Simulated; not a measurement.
# Charge state 0 of Mg_Al in AlP (F-43m), part 2 of 3

Wanted: the geometry of Mg_Al at charge 0 in AlP (F-43m), and the states that it brings. We take a cell of 64 host atoms with 1 Al taken out and 1 Mg put in.

Plane-wave PAW DFT, LDA; relaxation and single points of a defect supercell.

So far: The starting structure; Relaxation, LDA.

**3. Single point on the relaxed structure**

Level of this step: plane-wave PAW DFT, LDA; single point of a neutral defect supercell on the structure relaxed with LDA.

The relaxed structure is kept and the sampling changed to a 2×2×2 shifted mesh. This run also reports how far each state near the gap is spread, and the spin density at the nuclei.

The sampling is now a 2×2×2 shifted mesh.

Input file q0_M1.point/input.yaml:

```yaml
crystal:
  checkpoint: "../q0_M1.relax_smeared.run"
  host: checkpoint
basis:
  ecutwfc: 420
  xc_grid: 2
hamiltonian:
  xc: lda
kpoints:
  mp_grid: { grid: [2, 2, 2], shift: [0.5, 0.5, 0.5] }
magnetization:
  spin_polarized: true
  initial_magnetization: 1
  spin_locking: { lock_magnetization: hard }
scf:
  occupations: { method: fermi_dirac, width: 0.01 }
  max_iter: 80
output:
  forces: true
  eigenvalues: true
  charged_corrections:
    epsilon: 8.31
    static_epsilon: 10.54
    defect_position: [0.5, 0.5, 0.5]
  eigenstates: { localisation: true }
  populations: true
  efg: {}
  band_densities: [{ bands: [v1, v1] }, { bands: [c1, c1] }]
  write_density: true
  write_potential: true
  volumetric_format: npy
checkpoint:
  write: "../q0_M1.point.run"
  compress: false
  write_wavefunctions: false
  write_every: 100000
```

Command:

```bash
> dft run input.yaml --threads 4 --pin off --max-ram 9420MiB --backend cpu --events-out ev --progress --plain --runs-dir out
```

Numbers of over 12 decimals in the logs are rounded to 6 here.

The log of the run:

```text
[...]
crystal.checkpoint: the structure is that of <dir>, a `relax` run, at its step 6: its result, under lda at a charge of 0 e; 64 atoms read, 0 with a starting moment; no density is read with it (checkpoint.read); crystal.structure_sha256 for this input is
[...]
Crystal: 64 atoms, lattice volume = 1283.528 Å³
Basis set: ecut = 420 eV, 25173 PW (Γ), exchange–correlation on 150×150×150 points (8 copies of the dense FFT grid, shifted against one another)
Bands: 196, of which v1, the nominal top of the filled ones, is band 132 counted from 1 (131 counted from 0)
Symmetry: 1 space group operations
[...]
k-points: 4 of 8 (time reversal used)
[...]
Starting moments: Σ|m| = 1 μB on 64 of 64 sites
[...]
SCF iter   1: F=—  HF=-41083.484050 eV  |F-HF|=—  |Δ(HF+E_count)|=         —  Δρ=2.41e-2 (↑2.41e-2 ↓2.36e-2)  dr2=4.32e1  dr2_m=1.73e-3  M=1.000 μB ∫|m|=1.000 μB  β_m=0.30  ethr=3.10e-3  ⟨swp⟩=9.0  Hψ=8714  notcnv=0  defer=248
[...]
spin=Collinear: Kerker preconditioning applied to the charge; magnetization (m = ρ↑ − ρ↓) channel mixes plain (no charge-response kernel on spin).
SCF iter   2: F=—  HF=-41076.257099 eV  |F-HF|=—  |Δ(HF+E_count)|=    7.23e0  Δρ=1.77e-2 (↑1.77e-2 ↓1.73e-2)  dr2=2.32e1  dr2_m=9.35e-4  M=1.000 μB ∫|m|=1.001 μB  β_m=0.65  ethr=3.10e-3  ⟨swp⟩=3.0  Hψ=2784  notcnv=0  defer=456
[...]
SCF iter  11: F=-41068.635611 eV  HF=-41068.635611 eV  |F-HF|=7.19e-8  |Δ(HF+E_count)|=   1.18e-7  Δρ=1.13e-6 (↑7.15e-7 ↓1.13e-6)  dr2=9.43e-8  dr2_m=2.17e-9  M=1.000 μB ∫|m|=1.014 μB  ethr=3.80e-11  ⟨swp⟩=24.1  Hψ=17058  notcnv=0
SCF 1 converged in 11 iterations: F = -41068.635611 eV  dr2 = 9.43e-8
[...]
SCF converged after 11 iterations
[...]
Magnetization: 1.0000 μB (132.0000 up, 131.0000 down)
Absolute magnetization: 1.0142 μB (∫|ρ↑−ρ↓|, with the PAW one-centre terms)
[...]
Per-site moments (μB) at R_I (Å): [(0.00145543, 0.970615), (0.00106127, 0.969732), (0.0010597, 0.969782), [... 61 left out ...]
Free energy (F): -41068.635611 eV
[...]
Internal energy: -41068.621770 eV  (E = F + TS)
E sigma→0 (E₀):  -41068.628691 eV
Entropy (-TS):   -0.013841 eV (-0.216 meV/atom)
Fermi energy:    4.951113 (↑ 5.917958, ↓ 4.951113) eV
[...]
--- Forces (eV/Å), atoms counted from 1 ---
  atom   1  Al    -0.00088279    -0.00152952     0.00205083
  atom   2  Al     0.00731510     0.00275735    -0.00299347
  [... 5 atoms left out ...]
  atom   8  P      0.03335375     0.03377962    -0.03340987
  [... 3 atoms left out ...]
  atom  12  Al    -0.01556877     0.03698737     0.01678448
  [... 18 atoms left out ...]
  atom  31  P      0.03343579    -0.02962797     0.02948254
  [... 2 atoms left out ...]
  atom  34  Al     0.03778753    -0.01604246     0.01645365
  [... 7 atoms left out ...]
  atom  42  Al    -0.04136446     0.01308740     0.01629242
  [... 1 atom left out ...]
  atom  44  Al     0.01433282    -0.04055749     0.01569436
  [... 1 atom left out ...]
  atom  46  P     -0.02955108    -0.02964961    -0.03257211
  [... 6 atoms left out ...]
  atom  53  P     -0.02949900     0.03290805     0.03169829
  [... 3 atoms left out ...]
  atom  57  Mg    -0.00022931    -0.00133427    -0.00114092
  [... 1 atom left out ...]
  atom  59  Al     0.01510008     0.01244948    -0.03711543
  [... 5 atoms left out ...]
  max |Σ_I F_I| component: 2.80e-5 eV/Å
--- PAW observables at the nuclei: V_zz in 10²¹ V/m², potentials from the cell's mean, atoms counted from 1 ---
  [... 14 lines on atoms farther from the defect left out ...]
  atom   8  P  V_zz =    -1.922161   η = 0.0029   by run symmetry: allowed
            electrostatic potential = -1494.142529 V   contact ρ = 15877.761314 e/Å³   contact ρ_s (e/Å³): all electrons +0.031755, valence +0.037899
  [... 6 lines on atoms farther from the defect left out ...]
  atom  12  Al V_zz =    -0.560141   η = 0.1772   by run symmetry: allowed
[...]
atom  31  P  V_zz =    -2.068263   η = 0.0213   by run symmetry: allowed
[...]
atom  34  Al V_zz =    -0.560877   η = 0.1792   by run symmetry: allowed
[...]
atom  42  Al V_zz =    -0.563667   η = 0.2518   by run symmetry: allowed
[...]
atom  44  Al V_zz =    -0.564160   η = 0.2490   by run symmetry: allowed
[...]
atom  46  P  V_zz =    -2.078636   η = 0.0186   by run symmetry: allowed
[...]
atom  53  P  V_zz =    -2.061750   η = 0.0205   by run symmetry: allowed
[...]
atom  57  Mg V_zz =    +0.025450   η = 0.2439   by run symmetry: allowed
[...]
atom  59  Al V_zz =    -0.554320   η = 0.2233   by run symmetry: allowed
[...]
--- Band table (eV; the first three rows and the last of 8) ---
[...]
[... further k-points left out ...]
--- Löwdin populations: 64 sites ---
  site symbol       q [e]    m [muB]
     0     Al      2.6254     0.0002
     1     Al      2.6243    -0.0004
  [... 5 atoms left out ...]
     7      P      5.5624     0.0887
  [... 3 atoms left out ...]
    11     Al      2.6340     0.0002
  [... 18 atoms left out ...]
    30      P      5.5650     0.0839
  [... 2 atoms left out ...]
    33     Al      2.6340     0.0002
  [... 7 atoms left out ...]
    41     Al      2.6338     0.0002
  [... 1 atom left out ...]
    43     Al      2.6338     0.0002
  [... 1 atom left out ...]
    45      P      5.5652     0.0835
  [... 6 atoms left out ...]
    52      P      5.5649     0.0841
  [... 3 atoms left out ...]
    56     Mg      8.6015    -0.0011
  [... 1 atom left out ...]
    58     Al      2.6338     0.0003
  [... 5 atoms left out ...]
  spilling = 0.007480 (of n_electrons = 263.000000)
--- Band densities, each state counted as filled ---
  window                                       electrons  max residual (eV)  cut levels
  bands: [v1, v1]                    1.000000 + 1.000000             1.0e-8           5
  bands: [c1, c1]                    1.000000 + 1.000000             2.1e-4           8
```

Wall time 2.5 min (4 threads of Arm Neoverse V2, shared host); peak memory 4.9 GiB.

Under LDA at a 2×2×2 shifted mesh the largest force component on this structure is 0.04 eV/Å.

From eigenstates.tsv, first k-point; energies on the run's zero. The participation number counts the atoms that a state is spread over, of 64; bands count from 0.

```csv
spin,band,energy (eV),occupation,participation,largest share on,share
down,126,4.442,1.00,9.5,P8,0.29
down,127,4.537,1.00,45.2,P29,0.03
down,128,4.671,1.00,36.6,P31,0.06
down,129,4.672,1.00,36.5,P53,0.08
down,130,4.950,0.52,26.1,P46,0.13
down,131,4.950,0.52,26.0,P53,0.12
down,132,6.932,0.00,60.6,Al4,0.02
down,133,6.932,0.00,60.6,Al3,0.02
down,134,6.948,0.00,60.5,Al1,0.02
down,135,7.662,0.00,59.6,Al25,0.02
down,136,7.662,0.00,59.7,Al58,0.02
up,126,4.389,1.00,10.6,P8,0.27
up,127,4.519,1.00,45.2,P14,0.03
up,128,4.643,1.00,36.0,P31,0.08
up,129,4.644,1.00,36.0,P53,0.07
up,130,4.913,1.00,29.9,P31,0.11
up,131,4.913,1.00,29.9,P46,0.10
up,132,6.924,0.00,60.6,Al4,0.02
up,133,6.924,0.00,60.6,Al2,0.02
up,134,6.940,0.00,60.5,Al1,0.02
up,135,7.654,0.00,59.7,Al25,0.02
up,136,7.654,0.00,59.7,Al58,0.02
```

Löwdin populations of the atoms near the centre, and their excess over far atoms of the same element, which can also hold differences between inequivalent host sites (the log counts sites from 0):

| atom | distance from the centre (Å) | electrons | excess |
| --- | --- | --- | --- |
| Mg57 | 0.00 | 8.602 | - |
| P46 | 2.46 | 5.565 | 0.257 |
| P8 | 2.47 | 5.562 | 0.254 |
| P53 | 2.47 | 5.565 | 0.256 |
| P31 | 2.47 | 5.565 | 0.256 |
| Al44 | 3.85 | 2.634 | 0.008 |
| Al42 | 3.85 | 2.634 | 0.008 |
| Al34 | 3.85 | 2.634 | 0.008 |

The largest moments in the atoms' spheres: P8 0.04, P53 0.04, P31 0.04, P46 0.04, P5 0.02, P7 0.02 μB.

Isotropic hyperfine couplings from the contact spin densities (Fermi contact term with core polarisation, no dipolar part), the largest:

| atom | isotope | distance from the centre (Å) | contact spin density (e/Å³) | A (MHz) |
| --- | --- | --- | --- | --- |
| P8 | 31P | 2.47 | 0.0318 | 8.5 |
| P53 | 31P | 2.47 | 0.0295 | 7.9 |
| P31 | 31P | 2.47 | 0.0295 | 7.9 |
| P46 | 31P | 2.46 | 0.0292 | 7.8 |
| Al19 | 27Al | 3.86 | -0.0223 | -3.8 |
| Al12 | 27Al | 3.85 | -0.0222 | -3.8 |
| Al34 | 27Al | 3.85 | -0.0222 | -3.8 |
| Al60 | 27Al | 3.86 | -0.0216 | -3.7 |
| Al58 | 27Al | 3.86 | -0.0215 | -3.7 |
| Al50 | 27Al | 3.86 | -0.0215 | -3.7 |

Spin density in the ac plane at fractional y = 0.500, through the centre, with atoms of Al and Mg within 0.45 Å of it.

Values in units of 1e-3 e/Å³, 13 rows by 16 columns, each cell a mean:
```
0.3 0.5 0.2 0.0 0.0 0.1 0.2 0.1 0.0 0.2 0.1 0.0 0.0 0.1 0.4 0.4
0.2 0.4 0.8 0.6 0.2 0.4 0.5 0.1 0.0 0.4 0.5 0.2 0.4 0.8 0.5 0.3
0.0 0.2 0.9 0.7 0.1 0.3 0.1 0.0 0.0 0.1 0.3 0.2 0.5 1.0 0.4 0.0
0.0 0.1 0.3 0.1 0.1 0.2 0.1 0.1 0.0 0.1 0.2 0.2 0.1 0.3 0.1 0.0
0.0 0.3 0.5 0.2 0.1 1.0 1.9 1.1 0.9 1.9 1.3 0.3 0.1 0.5 0.4 0.1
0.1 0.3 0.2 0.0 0.0 1.0 2.5 1.6 1.3 2.6 1.5 0.2 0.0 0.2 0.3 0.1
0.0 0.0 0.0 0.0 0.0 0.5 1.3 1.2 1.5 1.3 0.8 0.1 0.0 0.0 0.0 0.0
0.1 0.3 0.3 0.1 0.1 1.3 3.1 1.9 1.3 2.8 1.7 0.2 0.0 0.3 0.4 0.2
0.0 0.3 0.5 0.2 0.2 0.8 1.4 0.8 0.6 1.3 1.0 0.3 0.1 0.4 0.4 0.1
0.0 0.1 0.3 0.1 0.0 0.1 0.0 0.0 0.0 0.0 0.1 0.1 0.1 0.3 0.1 0.0
0.0 0.3 1.2 0.9 0.2 0.4 0.2 0.0 0.0 0.2 0.4 0.2 0.5 1.2 0.5 0.0
0.3 0.5 0.6 0.4 0.1 0.4 0.4 0.1 0.0 0.4 0.5 0.2 0.3 0.6 0.5 0.3
0.2 0.4 0.1 0.0 0.0 0.0 0.1 0.1 0.0 0.1 0.1 0.0 0.0 0.1 0.3 0.3
```
Columns run along a (10.9 Å), rows up along c (10.9 Å). Atoms in or near the plane, at fractional coordinates: Al at (0.00, 0.00), Al at (0.25, 0.25), Al at (0.00, 0.50), Al at (0.25, 0.75), Al at (0.50, 0.00), Al at (0.75, 0.25), Mg at (0.50, 0.50), Al at (0.75, 0.75).

Valence density in the ac plane at fractional y = 0.500, through the centre, with atoms of Al and Mg within 0.45 Å of it. It is the smooth field of the valence electrons, not physical close to the nuclei.

Values in e/Å³, 13 rows by 16 columns, each cell a mean:
```
 0  0  0  0  0  0  0  0  0  0  0  0  0  0  0  0
 0  0  0  0  0  0  0  0  0  0  0  0  0  0  0  0
 0  0  0  0  0  0  0  0  0  0  0  0  0  0  0  0
 0  0  0  0  0  0  0  0  0  0  0  0  0  0  0  0
 0  0  0  0  0  0  0  0  0  0  0  0  0  0  0  0
 0  0  0  0  0  0  0  1  2  0  0  0  0  0  0  0
 0  0  0  0  0  0  0  6 11  0  0  0  0  0  0  0
 0  0  0  0  0  0  0  0  0  0  0  0  0  0  0  0
 0  0  0  0  0  0  0  0  0  0  0  0  0  0  0  0
 0  0  0  0  0  0  0  0  0  0  0  0  0  0  0  0
 0  0  0  0  0  0  0  0  0  0  0  0  0  0  0  0
 0  0  0  0  0  0  0  0  0  0  0  0  0  0  0  0
 0  0  0  0  0  0  0  0  0  0  0  0  0  0  0  0
```
Columns run along a (10.9 Å), rows up along c (10.9 Å). Atoms in or near the plane, at fractional coordinates: Al at (0.00, 0.00), Al at (0.25, 0.25), Al at (0.00, 0.50), Al at (0.25, 0.75), Al at (0.50, 0.00), Al at (0.75, 0.25), Mg at (0.50, 0.50), Al at (0.75, 0.75).

Electrostatic potential energy in the ac plane at fractional y = 0.500, through the centre, with atoms of Al and Mg within 0.45 Å of it. With pseudopotentials it is smooth inside the atoms' cores, unlike the true potential.

Ten even steps from '0' (-14 eV) to '9' (10 eV), each cell a mean:
```
3127899999987213205899999998512
1368899999998631247899999998742
7788888888888877788889888888887
9999886556788999999887655788999
9999851111589999999873011378999
9999731551379999999861353058999
9999730330479999999861131168999
9999864224789999999985212578999
8888888778899999999988777888888
5678899999998876678999999998875
1147999999998510037899999998620
5216899999997200005899999998404
3127899999997300016899999998512
1368999999998742357899999998742
7888888889999888888999988888887
9999886556889999999987656788999
9999851111589999999874111378999
9999731551379999999861353058999
9999730330479999999861132168999
9999863113689999999875212578999
8888888778888988888888777888888
5678899999988765578899999998875
1147899999997411126899999998621
5216899999987125404899999998404
```
Columns run along a (10.9 Å; values clipped at the 3rd and 97th percentile), rows up along c (10.9 Å). Atoms in or near the plane, at fractional coordinates: Al at (0.00, 0.00), Al at (0.25, 0.25), Al at (0.00, 0.50), Al at (0.25, 0.75), Al at (0.50, 0.00), Al at (0.75, 0.25), Mg at (0.50, 0.50), Al at (0.75, 0.75).

[end of part 2 of 3]

[Logs are printed without paths, hosts, clocks, repeated set-up lines and the standing remarks that a program may print on its own settings, such as how far it seeks lower states.]

[Hosts, paths, dates, database ids (printed as entryN), source tags and the programs' standing remarks are cut or masked in the printed files.]

[A defect's name tells the site on which it was built; relaxed atoms can leave that site.]

[For some hosts the program warned that the k-mesh of the response run may be too coarse for force constants and the static dielectric constant; such warnings are not shown here.]
